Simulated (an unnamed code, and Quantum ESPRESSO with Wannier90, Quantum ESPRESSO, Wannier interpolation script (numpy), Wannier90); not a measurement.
# Re in the unnamed code and in Quantum ESPRESSO with Wannier90

The same cell of Re goes through two programs. Which numbers are robust?

Method: PBE, plane waves, spinors with spin–orbit coupling; Wannier interpolation on the unnamed code's states, and Quantum ESPRESSO with Wannier90.

Report form: the programs' logs are mostly left out.

## 1. Starting point

The structure is hexagonal, space group P6_3/mmc (No. 194). Conventional cell: a = 2.761 Å, b = 2.761 Å, c = 4.458 Å, α = 90.00°, β = 90.00°, γ = 120.00°. Re has 12 Re at 2.74 to 2.76 Å nearest.

The cell is taken from the Crystallography Open Database. 

## 2. SCF on spinors, the unnamed code

Without spin–orbit coupling the spin Hall conductivity of a non-magnetic crystal vanishes, so the run uses two-component states. It also sets the energy scale for the windows of the Wannier step. A path through the zone is solved too, as a test for the model.

Contents of input.yaml:

```yaml
crystal:
  lattice:
    - [2.7608, 0.0, 0.0]
    - [-1.3804, 2.3909229348, 0.0]
    - [0.0, 0.0, 4.4582]
  atoms:
    - { symbol: Re, position: [0.3333333333, 0.6666666667, 0.25] }
    - { symbol: Re, position: [0.6666666667, 0.3333333333, 0.75] }
kpoints:
  mp_grid: { grid: [9, 9, 5] }
  band_path:
    path:
      - [0.0, 0.0, 0.0]
      - [0.5, 0.0, 0.0]
      - [0.3333333333, 0.3333333333, 0.0]
      - [0.0, 0.0, 0.0]
      - [0.0, 0.0, 0.5]
      - [0.5, 0.0, 0.5]
    npoints: 15
scf:
  occupations: { method: fermi_dirac, width: 0.05 }
  n_extra_bands: 24
  max_iter: 120
hamiltonian:
  xc: pbe
magnetization:
  noncollinear: true
  spin_orbit: true
output:
  write_bands: true
  eigenvalues: true
checkpoint:
  write: ck
```

On the command line:

```bash
$ dft run input.yaml --threads 2 --pin off --max-ram 6144MiB --backend cpu --events-out ev --progress --plain --runs-dir out
```

Elapsed: 12 s, on 2 threads of Arm Neoverse V1, shared host; peak memory 0.39 GiB.

Numbers from this step:

```yaml
fermi_energy: 23.98 eV
```

The run, held to time reversal, converged; its Fermi energy lies at 23.98 eV on this program's zero.

## 3. The Wannier set

The dense sums are done on a tight-binding model made from this coarse mesh. The frozen window covers the Fermi energy, where the model has to be best; the outer window reaches high to give the trial orbitals states to project on.

Trial orbitals: Re 6s, Re 6p and Re 5d (36 spinor functions). The windows are counted from the Fermi energy of the run before: outer to 41.4 eV above it, frozen to 3.0 eV.

input.yaml, the sections that differ from step 2:

```yaml
kpoints:
  mp_grid: { grid: [9, 9, 5] }
checkpoint:
  read: ck
output:
  wannier:
    kmesh: [6, 6, 3]
    projections:
      - { species: Re, l: s, shell: 6 }
      - { species: Re, l: p, shell: 6 }
      - { species: Re, l: d, shell: 5 }
    seedname: w
    disentanglement:
      window: [14.0, 65.42]
      frozen_window: [14.0, 26.98]
      conv_tol: 1.0e-07
      mix: 1.0
    minimise: true
    conv_tol: 1.0e-05
    max_iter: 1500
    write_tb: true
# crystal, scf, hamiltonian, magnetization: as in step 2
```

Wall time 53 s (2 threads); peak memory 0.59 GiB.

Numbers from this step:

- gauge-invariant spread: 33.03 Å²
- total spread: 42.77 Å²
- line searches of the spread: 113
- subspace iterations: 692
- mean miss of frozen states between mesh points: 0.004637 eV

## 4. Berry-phase sums

Now the model is summed over the zone. Several meshes show the convergence; the finer ones use the symmetry of the state to skip equivalent points.

A script picks the subspace from the projections, lowers the spread by a short descent, and takes spin and orbital operators from the orthonormalised projections. Pairs of states closer than 0.02 eV are damped in the spin and orbital sums (the key broadening serves the optics alone). Meshes are rounded to multiples of the Wannier mesh, and the results are averaged over the point group, which imposes its zeros and equalities. The tops of the windows are set anew from the energies on the Wannier mesh. The key l_leaves_out drops the listed p shells from the orbital operator. 

Contents of berry.in:

```
seed = w
model = projections
fermi_energy = 23.98247
temperature = 100
threads = 2
electrons = 14
meshes = 24 24 12  54 54 27  78 78 39
reduce_mesh = true
outer_window = 14.0 64.48
frozen_window = 14.0 26.98
subspace_iterations = 15
spread_steps = 150
start = atomic
l_leaves_out = 3 4  # p shells of the metals
broadening = 0.2
bands_file = bands.tsv
path = 0 0 0  0.5 0 0  0.33333333 0.33333333 0  0 0 0  0 0 0.5  0.5 0 0.5
check_window = 1.5
```

On the command line:

```bash
$ python berry.py berry.in
```

The job ended after 80 s (2 threads; peak memory 0.51 GiB; 2.1 min of CPU time).

Counting electrons on the dense mesh moves the Fermi energy by +39 meV from the typed one; the mesh and smearing of the self-consistent run and the miss of the model all enter. All sums of the script use the moved value.

The model follows the run's bands within 1.5 eV of the Fermi energy to 19 meV r.m.s. and 108 meV at worst, inside the 50 and 400 meV that were set as limits.

On the meshes from coarse to fine the spin Hall component z:xy at 100 K reads -262, -191 and -218 (hbar/e) S/cm. The last step changes it by about 12 %, so the sum is not converged.

T = 100 K, mesh [78, 78, 39]. Spin Hall conductivity against shift of the Fermi energy, zero at the neutral filling; values in (hbar/e) S/cm:

| shift of the Fermi energy (eV) | z:xy | x:yz | y:zx |
| --- | --- | --- | --- |
| -1.50 | -1133 | -1638 | -1754 |
| -1.40 | -1308 | -1680 | -1771 |
| -1.35 | -1341 | -1557 | -1626 |
| -1.25 | -1102 | -1367 | -1378 |
| -1.20 | -1085 | -1249 | -1293 |
| -1.10 | -1053 | -1052 | -976 |
| -1.00 | -1060 | -972 | -738 |
| -0.95 | -1145 | -859 | -880 |
| -0.85 | -1067 | -1049 | -1172 |
| -0.75 | -979 | -894 | -1173 |
| -0.70 | -809 | -921 | -1078 |
| -0.60 | -603 | -769 | -949 |
| -0.55 | -515 | -739 | -892 |
| -0.45 | -396 | -638 | -942 |
| -0.35 | -307 | -445 | -841 |
| -0.30 | -284 | -574 | -798 |
| -0.20 | -88.4 | -677 | -574 |
| -0.10 | -113 | -772 | -619 |
| -0.05 | -158 | -654 | -553 |
| 0.00 | -218 | -631 | -513 |
| 0.05 | -252 | -476 | -469 |
| 0.10 | -307 | -406 | -448 |
| 0.20 | -227 | -136 | -321 |
| 0.30 | -230 | -235 | -361 |
| 0.35 | -246 | -240 | -362 |
| 0.45 | -291 | -328 | -417 |
| 0.55 | -274 | -422 | -313 |
| 0.60 | -313 | -438 | -362 |
| 0.70 | -339 | -425 | -368 |
| 0.75 | -366 | -440 | -418 |
| 0.85 | -367 | -468 | -391 |
| 0.95 | -347 | -482 | -319 |
| 1.00 | -321 | -510 | -299 |
| 1.10 | -304 | -480 | -306 |
| 1.20 | -281 | -445 | -283 |
| 1.25 | -244 | -412 | -301 |
| 1.35 | -206 | -387 | -238 |
| 1.40 | -192 | -377 | -284 |
| 1.50 | -138 | -347 | -167 |

## 5. Self-consistent run, Quantum ESPRESSO

The second program starts from the same cell.

Contents of scf.in:

```
&control
  calculation = 'scf', prefix = 'w', outdir = './tmp', pseudo_dir = './pseudo'
/
&system
  ibrav = 0, nat = 2, ntyp = 1
  ecutwfc = 73
  occupations = 'smearing', smearing = 'fd', degauss = 0.003675
  nbnd = 55
  noncolin = .true., lspinorb = .true.
/
&electrons
  conv_thr = 1e-09, mixing_beta = 0.4, mixing_mode = 'plain', electron_maxstep = 100
/
CELL_PARAMETERS angstrom
 2.76080000 0.00000000 0.00000000
 -1.38040000 2.39092293 0.00000000
 0.00000000 0.00000000 4.45820000
ATOMIC_SPECIES
 Re 1.0 Re.upf
ATOMIC_POSITIONS crystal
 Re 0.33333333 0.66666667 0.25000000
 Re 0.66666667 0.33333333 0.75000000
K_POINTS automatic
 6 6 4 0 0 0
```

On the command line:

```bash
$ OMP_NUM_THREADS=1 mpirun -n 2 pw.x -nk 2 -in scf.in > scf.out
```

Numbers from this step:

* Fermi energy: 24.21 eV

The run, held to time reversal, converged; its Fermi energy lies at 24.21 eV on this program's zero.

## 6. States on the Wannier mesh

This interface needs every point of a uniform mesh, without symmetry, and many empty states for the outer window.

Contents of nscf.in:

```
&control
  calculation = 'nscf', prefix = 'w', outdir = './tmp', pseudo_dir = './pseudo', verbosity = 'low'
/
&system
  ibrav = 0, nat = 2, ntyp = 1
  ecutwfc = 73
  occupations = 'smearing', smearing = 'fd', degauss = 0.003675
  nbnd = 90
  noncolin = .true., lspinorb = .true.
  nosym = .true., noinv = .true.
/
&electrons
  conv_thr = 1e-09, mixing_beta = 0.4, mixing_mode = 'plain', electron_maxstep = 100, diago_full_acc = .true.
/
CELL_PARAMETERS angstrom
 2.76080000 0.00000000 0.00000000
 -1.38040000 2.39092293 0.00000000
 0.00000000 0.00000000 4.45820000
ATOMIC_SPECIES
 Re 1.0 Re.upf
ATOMIC_POSITIONS crystal
 Re 0.33333333 0.66666667 0.25000000
 Re 0.66666667 0.33333333 0.75000000
K_POINTS crystal
108
 0.0000000000 0.0000000000 0.0000000000 0.00925926
 0.0000000000 0.0000000000 0.3333333333 0.00925926
 0.0000000000 0.0000000000 0.6666666667 0.00925926
 ... (the rest of the uniform mesh)
```

On the command line:

```bash
$ OMP_NUM_THREADS=1 mpirun -n 2 pw.x -nk 2 -in nscf.in > nscf.out
```

## 7. Overlaps, projections and spin matrices

Overlaps between neighbouring points give spreads and the position operator; the spin matrices serve the spin current.

Contents of pw2wan.in:

```
&inputpp
  outdir = './tmp', prefix = 'w', seedname = 'w'
  write_mmn = .true., write_amn = .true., write_spn = .true., spn_formatted = .true.
/
```

On the command line:

```bash
$ OMP_NUM_THREADS=1 mpirun -n 2 pw2wannier90.x -in pw2wan.in > pw2wannier90.out
```

## 8. Wannier90

The subspace is chosen for smoothness across the zone with the frozen states kept; with no localisation steps the functions are the projections of the trial orbitals on that subspace.

Contents of w.win:

```
num_wann = 36
num_bands = 74
exclude_bands = 1-16
dis_win_max = 67.48
dis_froz_max = 27.21
dis_num_iter = 40
dis_conv_tol = 1e-7
dis_mix_ratio = 0.8
num_iter = 0
conv_tol = 1e-6
conv_window = 4
num_print_cycles = 50
guiding_centres = true
spinors = true
spn_formatted = true
write_u_matrices = true
begin projections
f=0.333333,0.666667,0.250000:s;p;d
f=0.666667,0.333333,0.750000:s;p;d
end projections
begin unit_cell_cart
ang
 2.76080000 0.00000000 0.00000000
 -1.38040000 2.39092293 0.00000000
 0.00000000 0.00000000 4.45820000
end unit_cell_cart
begin atoms_frac
Re 0.33333333 0.66666667 0.25000000
Re 0.66666667 0.33333333 0.75000000
end atoms_frac
mp_grid = 6 6 3
begin kpoints
 0.0000000000 0.0000000000 0.0000000000
 0.0000000000 0.0000000000 0.3333333333
 0.0000000000 0.0000000000 0.6666666667
 ... (the rest of the uniform mesh)
end kpoints
```

On the command line:

```bash
$ OMP_NUM_THREADS=1 mpirun -n 2 wannier90.x w > wannier90.out
```

Wannier90's subspace iteration was stopped at its cap, which is common practice; the check of the interpolation is the first test of the model.

Read from the output:

```
gauge-invariant spread : 32.38 Å²
diagonal spread        : 0.06411 Å²
off-diagonal spread    : 22.89 Å²
total spread           : 55.34 Å²
```

Interpolated by postw90 (geninterp) along a path through the zone, the model misses the run's bands near the Fermi energy by 22 meV r.m.s. (166 meV at most).

## 9. Berry-phase sums

The same sums are made on Wannier90's model.

A script takes Wannier90's subspace and gauge as they are, with no iterations of its own, and reads the exact spin matrices. Pairs of states closer than 0.02 eV are damped in the spin and orbital sums (the key broadening serves the optics alone). Meshes are rounded to multiples of the Wannier mesh, and the results are averaged over the point group, which imposes its zeros and equalities. 

Contents of berry.in:

```
seed = w
model = wannier90
reduce_mesh = true
fermi_energy = 24.21413
temperature = 100
threads = 2
electrons = 14
meshes = 24 24 12  54 54 27  78 78 39
outer_window = 14.12 67.48
frozen_window = 14.12 27.21
broadening = 0.2
```

On the command line:

```bash
$ python berry.py berry.in
```

The job ended after 55 s (2 threads; peak memory 0.49 GiB; 1.8 min of CPU time).

The model follows the run's bands within 1.5 eV of the Fermi energy to 22 meV r.m.s. and 166 meV at worst, inside the 50 and 400 meV that were set as limits.

On the meshes from coarse to fine the spin Hall component z:xy at 100 K reads -274, -249 and -262 (hbar/e) S/cm. The last step changes it by about 5 %.

## 10. Side by side

Potentials: PAW in the unnamed code, norm-conserving in Quantum ESPRESSO. Cutoffs 420 and 993.2 eV, self-consistent meshes 9×9×5 and 6×6×4, smearing 0.05 and 0.05 eV.

```
                                              quantity  unnamed  Quantum ESPRESSO
                spin Hall conductivity ((hbar/e) S/cm)     -218              -262
miss along the path near the Fermi energy, r.m.s. (eV)  0.01919            0.0224
```

The runs together, line y:zx. The spin Hall conductivity, y:zx by shift of the Fermi energy, zero at the neutral filling; values in (hbar/e) S/cm:

```
shift of the Fermi energy (eV)  unnamed  Quantum ESPRESSO
                         -1.50   -1754             -1816
                         -1.40   -1771             -1783
                         -1.35   -1626             -1648
                         -1.25   -1378             -1491
                         -1.20   -1293             -1476
                         -1.10    -976             -1076
                         -1.00    -738              -754
                         -0.95    -880              -765
                         -0.85   -1172             -1241
                         -0.75   -1173             -1194
                         -0.70   -1078             -1118
                         -0.60    -949              -890
                         -0.55    -892              -858
                         -0.45    -942              -910
                         -0.35    -841              -831
                         -0.30    -798              -787
                         -0.20    -574              -652
                         -0.10    -619              -596
                         -0.05    -553              -550
                          0.00    -513              -523
                          0.05    -469              -462
                          0.10    -448              -422
                          0.20    -321              -316
                          0.30    -361              -326
                          0.35    -362              -349
                          0.45    -417              -304
                          0.55    -313              -285
                          0.60    -362              -295
                          0.70    -368              -280
                          0.75    -418              -290
                          0.85    -391              -258
                          0.95    -319              -252
                          1.00    -299              -233
                          1.10    -306              -238
                          1.20    -283              -209
                          1.25    -301              -225
                          1.35    -238              -176
                          1.40    -284              -193
                          1.50    -167              -128
```

## 11. Size in conductance quanta

The volume an atom is 14.71 Å³, and its cube root, d = 2.45 Å, serves as a length scale. One conductance quantum over that length gives (e²/h)/d = 3.874×10⁻⁵ S / 2.45×10⁻⁸ cm = 1581 S/cm. The computed -262 (ħ/e) × S/cm is -0.17 of that. For a sample with a resistivity of 50 μΩ cm (σ = 2×10⁴ S/cm, a value assumed for the example) the spin Hall angle, θ = (2e/ħ) σ_s/σ, would be 2 × -262/20000 = -2.6 %; authors who leave out the factor 2 quote half of that.

## 12. What came out

- spin Hall conductivity, the unnamed code: -218 (hbar/e) S/cm
- spin Hall conductivity, Quantum ESPRESSO: -262 (hbar/e) S/cm

What this shows: The spin Hall conductivities, -218 and -262, differ by 17 % of the larger, more than the last mesh step of either sum. The cause can lie in the models or in the self-consistent states themselves; these runs don't tell which. In doubt for the unnamed code: the spin Hall value (not converged in the mesh). Over the scan the two curves (y:zx) lie furthest apart at a shift of -1.20 eV (-1293 against -1476), which is 10 % of the larger curve's peak. Both models are summed by one script on like meshes, so this tests the states and the Wannier functions, not the sum. The spin operators differ too: projected for the unnamed code, exact for Quantum ESPRESSO. Only the intrinsic part is computed; wherever there are carriers, scattering adds side-jump and skew parts of either sign.

[Logs and program files are shortened in this print: banners, set-up blocks, solver, clock and traceback lines can be left out without a mark of their own.]

[Logs are printed without paths, hosts, clocks, repeated set-up lines and the standing remarks that a program may print on its own settings, such as how far it seeks lower states.]

[Hosts, paths, dates, database ids (printed as entryN), source tags and the programs' standing remarks are cut or masked in the printed files.]

[Where a cell is said to come from a database of computed structures, the database is the Materials Project.]

[Lattice constants of own cells that a recipe calls measured were typed without a cited source.]

[This study's Quantum ESPRESSO runs used version 7.5.]
